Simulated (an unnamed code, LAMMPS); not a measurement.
# Site preference of a vacancy of Si in glassy Ca3Al2Si3O12 (120 atoms): runs compared

At which site of glassy Ca3Al2Si3O12 (120 atoms) does a vacancy of Si cost least, and what about the site decides it?

Computed with the unnamed code: Kohn-Sham DFT, PBE, PAW (set soft_2), plane waves.

## Step 1: The cell as built

The cell holds 120 atoms: 12 Al, 18 Ca, 72 O and 18 Si. Cell: a = 11.667 Å, b = 11.667 Å, c = 11.667 Å, α = 90.0°, β = 90.0°, γ = 90.0°. 120 atoms (12 Al, 18 Ca, 72 O, 18 Si) placed at random at 2.84 g/cm³, melted at 4500 K for 20 ps at fixed volume with the Morse and Coulomb pair potential with partial charges (Pedone, Malavasi, Menziani, Cormack and Segre, J. Phys. Chem. B 110, 11780 (2006)). Quenched from 4500 K to 300 K at 10 K/ps and fixed volume, held 20 ps at zero pressure.

What the set-up can't give: The quench rate of 10 K/ps is orders of magnitude faster than experiment, which tends to freeze in extra defects. The starting topology of bonds comes from the classical model, and needn't be the one that DFT or experiment would give. Sampling is at Γ alone, for a cell whose shortest periodic width is 12 Å.

## Step 2: The reference run

The reference is a single point at the end of the relaxation.

Every defect cell starts from the geometry of this run and is relaxed in the fixed cell.

Its input, with most atom lines left out:

```yaml
crystal:
  lattice:
    - [11.66705, 0.0, 0.0]
    - [0.0, 11.66705, 0.0]
    - [0.0, 0.0, 11.66705]
  atoms:
    - { symbol: Al, position: [0.1579, 0.82654, 0.66402] }
    - { symbol: Al, position: [0.41268, 0.87627, 0.31815] }
    - { symbol: Al, position: [0.00935, 0.94571, 0.89256] }
    - { symbol: Al, position: [0.6026, 0.29872, 0.50153] }
    - { symbol: Al, position: [0.7605, 0.20226, 0.91827] }
    - { symbol: Al, position: [0.16695, 0.37322, 0.09341] }
    - { symbol: Al, position: [0.82175, 0.56434, 0.71643] }
    [... atom lines 8 to 120 left out ...]
kpoints:
  mp_grid: { grid: [1, 1, 1] }
hamiltonian:
  xc: pbe
scf:
  occupations: { method: gaussian, width: 0.025 }
output:
  forces: true
  stress: true
  populations: intrinsic
  dos:
    method: { smearing: { sigma: 0.1 } }
    de: 0.1
    projected: { site_lists: { Al: [Al], Ca: [Ca], O: [O], Si: [Si] } }
  eigenvalues: true
  write_density: true
  write_potential: true
  volumetric_format: npy
```

* free energy per atom: -763.5401 eV/atom
* r.m.s. force component: 0.00646 eV/Å
* pressure: 0.1646 GPa

Filled and empty levels are parted by 3.93 eV (at Γ alone); a semilocal functional tends to put such gaps too low. In a disordered cell it changes from sample to sample, and tail or defect levels can set it.

## Step 3: The runs

Each row is one run, on 4 threads of Arm Neoverse V2, shared host. The free energy is the program's total, comparable only between runs with the same functional, potentials and atoms.

| run | atoms | outcome | ionic steps, all passes | free energy (eV) | time | host memory (GiB) |
| --- | --- | --- | --- | --- | --- | --- |
| Single point at the start | 120 | converged | - | -91612.468 | 17 s | 2.2 |
| Relaxation | 120 | converged | 13 | -91624.813 | 3.1 min | 2.2 |
| Single point at the relaxed geometry | 120 | converged | - | -91624.813 | 29 s | 2.3 |
| Vacancy of Si, site Si111 | 119 | converged | 12 | -90975.844 | 12 min | 3.9 |
| Vacancy of Si, site Si110 | 119 | cut at the time limit | 20 | -90976.343 | 17 min | 3.9 |
| Vacancy of Si, site Si114 | 119 | cut at the time limit | 9 | -90975.696 | 8.6 min | 3.9 |

The surroundings of site Si110, the cheapest one, where its relaxation stopped: 10 atoms, nearest first, with positions taken from that point. Atoms keep their numbers of the cell before the removal, where the removed atom was number 110.

| atom | x | y | z | distance (Å) | bonds |
| --- | --- | --- | --- | --- | --- |
| O35 | -0.31 | 1.76 | -1.01 | 2.05 | 3 |
| O42 | -1.45 | -1.23 | 0.82 | 2.07 | 2 |
| O37 | 1.73 | -0.27 | 2.00 | 2.66 | 3 |
| O78 | -0.96 | 1.40 | 2.44 | 2.97 | 4 |
| Ca15 | -0.29 | -0.77 | 2.88 | 3.00 | 7 |
| O87 | 1.71 | 0.03 | -2.49 | 3.02 | 3 |
| Ca19 | 0.09 | 3.02 | 0.84 | 3.14 | 6 |
| Ca28 | -1.73 | 0.95 | -2.60 | 3.26 | 6 |
| O51 | 2.91 | 1.48 | 0.15 | 3.27 | 3 |
| Si104 | 2.61 | 1.08 | 1.70 | 3.30 | 4 |

The column of bonds counts only the pairs O-Ca within 3.02 Å, O-Si within 2.08 Å, O-Al within 2.38 Å; other neighbours, such as metal atoms beside each other in a compound, aren't counted, and periodic images can show an atom twice.

## Step 4: The sites compared

All these cells hold the same atoms, so their energies can be compared with no chemical potential.

| site | neighbours | mean distance (Å) | atoms within 6 Å | energy over the best site (eV) | before relaxation (eV) | gain on relaxing (eV) | moment (μB) |
| --- | --- | --- | --- | --- | --- | --- | --- |
| Si110 * | O4 | 1.65 | 67 | 0.00 | 0.56 | 2.64 | - |
| Si111 | O4 | 1.66 | 66 | 0.50 | 0.06 | 1.64 | 4.0 |
| Si114 * | O4 | 1.64 | 67 | 0.65 | 0.00 | 1.43 | - |

* The relaxation didn't finish, so this cell's energy would fall further, and differences against it can move either way. Neighbours are those of the relaxed host within 2.08 Å (O-Si); other pairs aren't counted.

## Step 5: Outcome

The cheapest site is Si110 (4 neighbours, O4, relaxation unfinished); the dearest, Si114 (4 neighbours, O4, relaxation unfinished), costs 0.65 eV more. At Si110 (largest move 1.7 Å) other atoms changed place, so the end state is more than the plain defect. Relaxation changes the order: the best site before relaxing was Si114.

**Limits.** Defects are neutral and interact with their images. The reference ran with gaussian smearing of 0.025 eV, but 3 of the 3 defect cells with fermi-dirac smearing of 0.025 eV, spin polarised. In a disordered cell the relaxation can also rearrange atoms far from the site. In the spin-polarised runs the search for a state of lower energy was switched off. Only 3 of the 18 Si sites were tried; unless symmetry makes the others alike to these, a cheaper one may exist. A local or semilocal functional tends to spread out the unpaired spin of such defects.

The DFT runs together took 41 min of wall time.

[Logs are printed without paths, hosts, clocks, repeated set-up lines and the standing remarks that a program may print on its own settings, such as how far it seeks lower states.]

[Hosts, paths, dates, database ids (printed as entryN), source tags and the programs' standing remarks are cut or masked in the printed files.]
